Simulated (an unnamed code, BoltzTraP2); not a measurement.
**CaC2: deformation potentials from strained cells**

Wanted: volume and shear deformation potentials of CaC2, with elastic constants from the same runs. The cell was relaxed beforehand at this level; its volume lies 3.5 % under that of the starting entry.

Main program and level: unnamed code; DFT PBEsol, scalar-relativistic, plane waves, PAW.

### Step 1. The starting structure

The structure is tetragonal, space group I4/mmm (No. 139). Conventional cell: a = 3.820 Å, b = 3.820 Å, c = 6.338 Å, α = 90.00°, β = 90.00°, γ = 90.00°. Nearest to Ca lie 10 C at 2.54 to 2.77 Å. C has 1 C at 1.26 Å and 5 Ca at 2.54 to 2.77 Å nearest. Farther neighbours are not listed.

### Step 2. Tight relaxation

The runs that follow take small differences, which need a base closer to rest than an ordinary relaxation gives.

Input file input.yaml:

```yaml
crystal:
  lattice:
    - [-1.9100023133, 1.9100023133, 3.1691554459]
    - [1.9100023133, -1.9100023133, 3.1691554459]
    - [1.9100023133, 1.9100023133, -3.1691554459]
  atoms:
    - { symbol: Ca, position: [0.0, 0.0, 0.0] }
    - { symbol: C, position: [0.5993662605, 0.5993662605, 0.0] }
    - { symbol: C, position: [0.4006337395, 0.4006337395, 0.0] }
kpoints:
  mp_grid: { grid: [10, 10, 10] }
hamiltonian:
  xc: pbesol
scf:
  occupations: { method: fixed }
output:
  forces: true
  stress: true
  eigenvalues: true
relax:
  adjacent_minimum: "off"
  f_tol: 0.001
  max_steps: 60
  cell: { stress_tol: 0.01 }
```

The run is started by

```sh
> dft run input.yaml --threads 2 --pin off --max-ram 5120MiB --backend cpu --events-out ev --progress --plain --runs-dir out
```

Numbers of over 12 decimals in the logs are rounded to 6 here.

Output:

```text
Engine: dft, aarch64-unknown-linux-gnu
Pseudopotentials: kind: paw
Pseudopotential: Ca, paw, valence charge 10, recommended cutoff 420 eV (normal), Ca.paw
Pseudopotential: C, paw, valence charge 4, recommended cutoff 420 eV (normal), C.paw
Functional definition: PBEsol
  exchange = pbesol_x
  correlation = pbesol_c
Crystal: 3 atoms, lattice volume = 46.246 Å³
[...]
cell:  # Å, volume = 46.2457 Å³
    - [-1.9100023133, 1.9100023133, 3.1691554459]
    - [1.9100023133, -1.9100023133, 3.1691554459]
    - [1.9100023133, 1.9100023133, -3.1691554459]
  atoms:
    - { symbol: Ca, position: [0.0, 0.0, 0.0] }
    - { symbol: C, position: [0.5993662605, 0.5993662605, 0.0] }
    - { symbol: C, position: [0.4006337395, 0.4006337395, 0.0] }
[key lines of the parts left out:]
SCF converged after 6 iterations
Free energy (F): -2286.890203 eV
Fermi energy:    5.188254 eV
P = ⅓ Tr σ = -0.0035 GPa (-0.035 kbar)
```

Wall time 3.3 s (2 threads of Arm Neoverse V2, shared host); peak memory 0.35 GiB; 6.5 s of CPU time.

Little changed from the start: no atom moved by 0.005 Å and no cell edge by 0.1 %.

This step gave:

- free energy: -2286.8902 eV
- pressure: -0.003476 GPa
- energy per atom: -762.2967 eV
- volume per atom: 15.42 Å³
- VBM k: 0.4, 0.4, -0.4
- CBM k: 0, 0, -0.5
- gap on the ground-state mesh: 1.054 eV
- direct gap on the ground-state mesh: 2.170 eV

### Step 3. Curvature at the band edges

The curvature is taken from levels at small steps around each extremum, in 13 directions and at two step lengths.

input.yaml, the sections that differ from step 2:

```yaml
scf:
  occupations: { method: gaussian, width: 0.01 }
  n_extra_bands: 9
output:
  eigenvalues: true
  eigenstates:
    kpoints:
      - [0.0, 0.0, -0.5]
      - [-0.00243189, 0.00243189, -0.49756811]
      - [0.00243189, -0.00243189, -0.49756811]
      - [0.004035094, 0.004035094, -0.504035094]
      - [0.0, 0.0, -0.496560788]
      - [-0.003439212, 0.003439212, -0.5]
      - [0.001133636, 0.004572849, -0.501133636]
      - [-0.004572849, -0.001133636, -0.495427151]
      [... 151 more points cut here ...]
checkpoint:
  read: start.run
  write: ck
  compress: false
  write_wavefunctions: false
  write_every: 100000
# crystal, kpoints, hamiltonian: as in step 2
# relax: removed
```

Output:

```text
Warning: checkpoint.read: basis.xc_grid differs: saved 2, current 1 (points along each axis for each point of the dense box; where the key is left out runs that use forces, runs that use the stress, dielectric runs by a finite field, finite-displacement phonons, runs of phonons.displacement_patterns under a GGA or a meta-GGA, phonons by method: dfpt, dielectric runs by the response, runs on support functions, runs on [...]
[...]
--- Band table (eV; the first three rows and the last of 102) ---
  k-point 0: bands = [... 5 lower, 2.3835, 2.9670, 4.2348, 4.2348, 8.2739, 8.2739, 9.5288, 10.4786, ... 5 higher]
  k-point 1: bands = [... 5 lower, 2.3340, 2.8324, 4.0282, 4.1332, 7.9990, 8.7000, 9.8757, 10.7660, ... 5 higher]
  k-point 2: bands = [... 5 lower, 2.1671, 2.5535, 3.8425, 3.9225, 7.3957, 9.8099, 10.7417, 11.1255, ... 5 higher]
  k-point 101: bands = [... 5 lower, 0.5563, 3.5687, 3.5687, 5.1782, 8.3398, 11.2606, 11.6249, 11.9675, ... 5 higher]
[key lines of the parts left out:]
SCF converged after 7 iterations
Free energy (F): -2286.890206 eV
Fermi energy:    5.715291 eV
```

Run time: 3.3 s. Hardware: 2 threads; peak memory 0.34 GiB.

This step gave:

| Property | Result |
| --- | --- |
| gap | 1.054 eV |
| least direct gap at the extrema | 2.170 eV |

Principal masses from central differences at 0.008 and 0.03 1/Å; none where several bands meet, where no mass tensor could be fitted or where the gap at the point is too small for a parabola. Band extrema:

```
      band     point      k1      k2       k3  valleys in the zone  degeneracy  E - E_VBM (eV)  direct gap there (eV)  m1 (m_e)  m2 (m_e)  m3 (m_e)  DOS mass of one valley (m_e)  conductivity mass (m_e)  non-parabolicity (1/eV)
conduction         X       0       0     -0.5                    2           1           1.054                   2.17     0.307     0.331      1.42                         0.525                     0.43                        -
   valence  Γ-M 0.81  0.4052  0.4052  -0.4052                    2           1               0                  3.232      2.29      2.29      2.81                          2.45                     2.44                        -
   valence         P    0.25    0.25     0.25                    2           1         -0.4047                  3.597     0.615      2.87      2.87                          1.72                     1.29                        -
```

The refined gap is 1.054 eV, within a few meV of the value on the ground-state mesh.

### Step 4. Strained cell: uniform, +0.5 %

Uniform scaling of the cell gives the volume potentials and the stiffness against it.

The cell differs from the one that the last finished run ended in (a 4.164 → 4.185 Å, b 4.164 → 4.185 Å, c 4.164 → 4.185 Å).

Input file input.yaml:

```yaml
crystal:
  lattice:
    - [-1.9195523249, 1.9195523249, 3.1850012231]
    - [1.9195523249, -1.9195523249, 3.1850012231]
    - [1.9195523249, 1.9195523249, -3.1850012231]
  atoms:
    - { symbol: Ca, position: [0.0, 0.0, 0.0] }
    - { symbol: C, position: [0.5993662605, 0.5993662605, 0.0] }
    - { symbol: C, position: [0.4006337395, 0.4006337395, 0.0] }
kpoints:
  mp_grid: { grid: [8, 8, 8] }
hamiltonian:
  xc: pbesol
scf:
  occupations: { method: gaussian, width: 0.01 }
  n_extra_bands: 6
output:
  forces: true
  stress: true
  eigenvalues: true
  eigenstates:
    kpoints:
      - [0.5, 0.5, 0.0]
      - [0.0, 0.0, 0.5]
      - [-0.405223627, -0.405223627, 0.405223627]
  write_potential: true
  volumetric_format: npy
relax:
  adjacent_minimum: "off"
  f_tol: 0.002
  max_steps: 30
```

Output:

```text
[...]
k-point 58: bands = [... 5 lower, 0.4457, 3.4411, 3.4411, 5.0402, 8.2097, 11.0234, 11.4272, 11.7782, ... 2 higher]
--- Relaxed structure (4 steps of the walk, 4 accepted, 0 SCFs on fresh bases) ---
  F+E_penalty+E_count = -2286.88811084 eV   max|allowed force component| = 7.645e-4 eV/Å
  atoms:
    - { symbol: Ca, position: [0, 0, 0] }
    - { symbol: C, position: [0.598936, 0.598936, 0] }
    - { symbol: C, position: [0.401064, 0.401064, 0] }
[key lines of the parts left out:]
SCF converged after 6 iterations
Free energy (F): -2286.888111 eV
Fermi energy:    5.597520 eV
P = ⅓ Tr σ = -0.9453 GPa (-9.453 kbar)
```

Run time: 4 s. Hardware: 2 threads; peak memory 0.33 GiB.

Step by step:

```
step  energy less that of the first step (eV)  largest force component (eV/Å)
   1                                   0.0000                          0.4102
   2                                  -0.0011                          0.0672
   3                                  -0.0011                          0.0008
   4                                  -0.0011                          0.0008
```

The run keeps the 16 symmetry operations that it works with, so distortions that break them were not tested.

From the run's Fermi level; bands 1 to 9 are filled. Levels at the listed points:

```
     k1       k2      k3  band 7 (eV)  band 8 (eV)  band 9 (eV)  band 10 (eV)  band 11 (eV)  band 12 (eV)
    0.5      0.5       0       -3.319        -2.13       -1.645        0.5574         5.231          6.03
      0        0     0.5       -3.319        -2.13       -1.645        0.5574         5.231          6.03
-0.4052  -0.4052  0.4052        -2.12        -2.12      -0.5507         2.692         5.447         5.785
```

The pressure is -0.95 GPa.

The energy fell by 0.001 eV; the atoms end within 0.005 Å of the sites as typed.

### Step 5. Strained cell: uniform, -0.5 %

The same strain reversed: the difference of the two runs gives the linear term.

The cell differs from the one that the last finished run ended in (a 4.185 → 4.143 Å, b 4.185 → 4.143 Å, c 4.185 → 4.143 Å).

Edit input.yaml of step 4 so:

```diff
@@ -2,5 +2,5 @@
   lattice:
-    - [-1.9195523249, 1.9195523249, 3.1850012231]
-    - [1.9195523249, -1.9195523249, 3.1850012231]
-    - [1.9195523249, 1.9195523249, -3.1850012231]
+    - [-1.9004523017, 1.9004523017, 3.1533096687]
+    - [1.9004523017, -1.9004523017, 3.1533096687]
+    - [1.9004523017, 1.9004523017, -3.1533096687]
   atoms:
```

Output:

```text
[...]
Crystal: 3 atoms, lattice volume = 45.555 Å³
Basis set: ecut = 420 eV, 903 PW (Γ), exchange–correlation on 60×60×60 points (8 copies of the dense FFT grid, shifted against one another)
Bands: 15, of which v1, the nominal top of the filled ones, is band 9 counted from 1 (8 counted from 0)
Symmetry: 16 space group operations
[...]
k-point 58: bands = [... 5 lower, 0.6704, 3.6991, 3.6991, 5.3192, 8.4717, 11.5028, 11.8256, 12.1591, ... 2 higher]
--- Relaxed structure (4 steps of the walk, 4 accepted, 0 SCFs on fresh bases) ---
  F+E_penalty+E_count = -2286.88806141 eV   max|allowed force component| = 6.998e-4 eV/Å
  atoms:
    - { symbol: Ca, position: [0, 0, 0] }
    - { symbol: C, position: [0.599796, 0.599796, 0] }
    - { symbol: C, position: [0.400204, 0.400204, 0] }
[key lines of the parts left out:]
SCF converged after 6 iterations
Free energy (F): -2286.888061 eV
Fermi energy:    5.829462 eV
P = ⅓ Tr σ = 1.0088 GPa (10.088 kbar)
```

Elapsed: 3.9 s, on 2 threads; peak memory 0.33 GiB.

The steps of the relaxation:

```
step  energy less that of the first step (eV)  largest force component (eV/Å)
   1                                   0.0000                          0.4253
   2                                  -0.0011                          0.0640
   3                                  -0.0011                          0.0007
   4                                  -0.0011                          0.0007
```

The run keeps the 16 symmetry operations that it works with, so distortions that break them were not tested.

From the run's Fermi level; bands 1 to 9 are filled. Levels at the listed points:

```
     k1       k2      k3  band 7 (eV)  band 8 (eV)  band 9 (eV)  band 10 (eV)  band 11 (eV)  band 12 (eV)
    0.5      0.5       0       -3.323       -2.087       -1.635        0.5017         5.341         6.223
      0        0     0.5       -3.323       -2.087       -1.635        0.5017         5.341         6.223
-0.4052  -0.4052  0.4052       -2.094       -2.094      -0.4956         2.725         5.692          5.91
```

The pressure is 1.01 GPa.

The energy fell by 0.001 eV; the atoms end within 0.005 Å of the sites as typed.

### Step 6. Strained cell: along x, +0.5 %

A stretch along x gives the potentials and stresses for that axis.

Edit input.yaml of step 5 so:

```diff
@@ -2,5 +2,5 @@
   lattice:
-    - [-1.9004523017, 1.9004523017, 3.1533096687]
-    - [1.9004523017, -1.9004523017, 3.1533096687]
-    - [1.9004523017, 1.9004523017, -3.1533096687]
+    - [-1.9195523249, 1.9100023133, 3.1691554459]
+    - [1.9195523249, -1.9100023133, 3.1691554459]
+    - [1.9195523249, 1.9100023133, -3.1691554459]
   atoms:
```

Output:

```text
[...]
Crystal: 3 atoms, lattice volume = 46.477 Å³
Basis set: ecut = 420 eV, 903 PW (Γ), exchange–correlation on 60×60×60 points (8 copies of the dense FFT grid, shifted against one another)
Bands: 15, of which v1, the nominal top of the filled ones, is band 9 counted from 1 (8 counted from 0)
Symmetry: 8 space group operations
[...]
k-points: 95 of 512
[...]
k-point 94: bands = [... 5 lower, 0.5238, 3.5077, 3.5373, 5.1214, 8.2968, 11.1778, 11.5624, 11.9124, ... 2 higher]
--- Relaxed structure (2 steps of the walk, 2 accepted, 0 SCFs on fresh bases) ---
  F+E_penalty+E_count = -2286.88981684 eV   max|allowed force component| = 5.089e-4 eV/Å
  atoms:
    - { symbol: Ca, position: [0, 0, 0.0] }
    - { symbol: C, position: [0.599373, 0.599373, 0.0] }
    - { symbol: C, position: [0.400627, 0.400627, 0.0] }
[key lines of the parts left out:]
SCF converged after 7 iterations
Free energy (F): -2286.889817 eV
Fermi energy:    5.668803 eV
P = ⅓ Tr σ = -0.2527 GPa (-2.527 kbar)
```

The job ended after 3.5 s (2 threads; peak memory 0.35 GiB; 6.8 s of CPU time).

Hardly anything moved in the relaxation; the energy changed by under 0.2 meV an atom.

From the run's Fermi level; bands 1 to 9 are filled. Levels at the listed points:

```
     k1       k2      k3  band 7 (eV)  band 8 (eV)  band 9 (eV)  band 10 (eV)  band 11 (eV)  band 12 (eV)
    0.5      0.5       0       -3.317       -2.106       -1.645        0.5433         5.301         6.096
      0        0     0.5       -3.317       -2.106       -1.645        0.5433         5.301         6.096
-0.4052  -0.4052  0.4052       -2.124       -2.095      -0.5357         2.709         5.528         5.834
```

### Step 7. Strained cell: along x, -0.5 %

The opposite sign, so that central differences cancel the even orders.

Edit input.yaml of step 6 so:

```diff
@@ -2,5 +2,5 @@
   lattice:
-    - [-1.9195523249, 1.9100023133, 3.1691554459]
-    - [1.9195523249, -1.9100023133, 3.1691554459]
-    - [1.9195523249, 1.9100023133, -3.1691554459]
+    - [-1.9004523017, 1.9100023133, 3.1691554459]
+    - [1.9004523017, -1.9100023133, 3.1691554459]
+    - [1.9004523017, 1.9100023133, -3.1691554459]
   atoms:
```

Output:

```text
[...]
Crystal: 3 atoms, lattice volume = 46.014 Å³
Basis set: ecut = 420 eV, 903 PW (Γ), exchange–correlation on 60×60×60 points (8 copies of the dense FFT grid, shifted against one another)
Bands: 15, of which v1, the nominal top of the filled ones, is band 9 counted from 1 (8 counted from 0)
Symmetry: 8 space group operations
[...]
k-points: 95 of 512
[...]
k-point 94: bands = [... 5 lower, 0.5891, 3.6006, 3.6307, 5.2356, 8.3828, 11.3449, 11.6883, 11.9960, ... 2 higher]
--- Relaxed structure (2 steps of the walk, 2 accepted, 0 SCFs on fresh bases) ---
  F+E_penalty+E_count = -2286.88980951 eV   max|allowed force component| = 1.915e-3 eV/Å
  atoms:
    - { symbol: Ca, position: [0, 0, 0] }
    - { symbol: C, position: [0.599360, 0.599360, 0] }
    - { symbol: C, position: [0.400640, 0.400640, 0] }
[key lines of the parts left out:]
SCF converged after 7 iterations
Free energy (F): -2286.889810 eV
Fermi energy:    5.754279 eV
P = ⅓ Tr σ = 0.2525 GPa (2.525 kbar)
```

Elapsed: 3.5 s, on 2 threads; peak memory 0.35 GiB; 6.7 s of CPU time.

No atom moved by 0.005 Å in the relaxation.

From the run's Fermi level; bands 1 to 9 are filled. Levels at the listed points:

```
     k1       k2      k3  band 7 (eV)  band 8 (eV)  band 9 (eV)  band 10 (eV)  band 11 (eV)  band 12 (eV)
    0.5      0.5       0       -3.323        -2.11       -1.633        0.5185         5.272         6.158
      0        0     0.5       -3.323        -2.11       -1.633        0.5185         5.272         6.158
-0.4052  -0.4052  0.4052       -2.117       -2.087      -0.5092         2.709         5.611         5.832
```

### Step 8. Strained cell: along z, +0.5 %

A stretch along z gives the potentials and stresses for that axis.

Edit input.yaml of step 7 so:

```diff
@@ -2,5 +2,5 @@
   lattice:
-    - [-1.9004523017, 1.9100023133, 3.1691554459]
-    - [1.9004523017, -1.9100023133, 3.1691554459]
-    - [1.9004523017, 1.9100023133, -3.1691554459]
+    - [-1.9100023133, 1.9100023133, 3.1850012231]
+    - [1.9100023133, -1.9100023133, 3.1850012231]
+    - [1.9100023133, 1.9100023133, -3.1850012231]
   atoms:
```

Output:

```text
[...]
Crystal: 3 atoms, lattice volume = 46.477 Å³
Basis set: ecut = 420 eV, 903 PW (Γ), exchange–correlation on 60×60×60 points (8 copies of the dense FFT grid, shifted against one another)
Bands: 15, of which v1, the nominal top of the filled ones, is band 9 counted from 1 (8 counted from 0)
Symmetry: 16 space group operations
[...]
k-point 58: bands = [... 5 lower, 0.5102, 3.5331, 3.5331, 5.1529, 8.2948, 11.1885, 11.5520, 11.8623, ... 2 higher]
--- Relaxed structure (4 steps of the walk, 4 accepted, 0 SCFs on fresh bases) ---
  F+E_penalty+E_count = -2286.88930151 eV   max|allowed force component| = 8.058e-4 eV/Å
  atoms:
    - { symbol: Ca, position: [0, 0, 0] }
    - { symbol: C, position: [0.598920, 0.598920, 0] }
    - { symbol: C, position: [0.401080, 0.401080, 0] }
[key lines of the parts left out:]
SCF converged after 6 iterations
Free energy (F): -2286.889302 eV
Fermi energy:    5.683971 eV
P = ⅓ Tr σ = -0.4563 GPa (-4.563 kbar)
```

The job ended after 4 s (2 threads; peak memory 0.33 GiB; 7.6 s of CPU time).

From the run's Fermi level; bands 1 to 9 are filled. Levels at the listed points:

```
     k1       k2      k3  band 7 (eV)  band 8 (eV)  band 9 (eV)  band 10 (eV)  band 11 (eV)  band 12 (eV)
    0.5      0.5       0       -3.327       -2.136       -1.635        0.5312         5.201          6.09
      0        0     0.5       -3.327       -2.136       -1.635        0.5312         5.201          6.09
-0.4052  -0.4052  0.4052       -2.115       -2.115      -0.5269          2.69         5.527         5.781
```

The relaxation ends 0.4 meV an atom lower, with a largest force component of 8.1e-4 eV/Å.

(Continued in part 2 of 2.)

[Launcher and loader lines and one remark on files are left out of these logs.]

[Logs are printed without paths, hosts, clocks, repeated set-up lines and the standing remarks that a program may print on its own settings, such as how far it seeks lower states.]

[Hosts, paths, dates, database ids (printed as entryN), source tags and the programs' standing remarks are cut or masked in the printed files.]
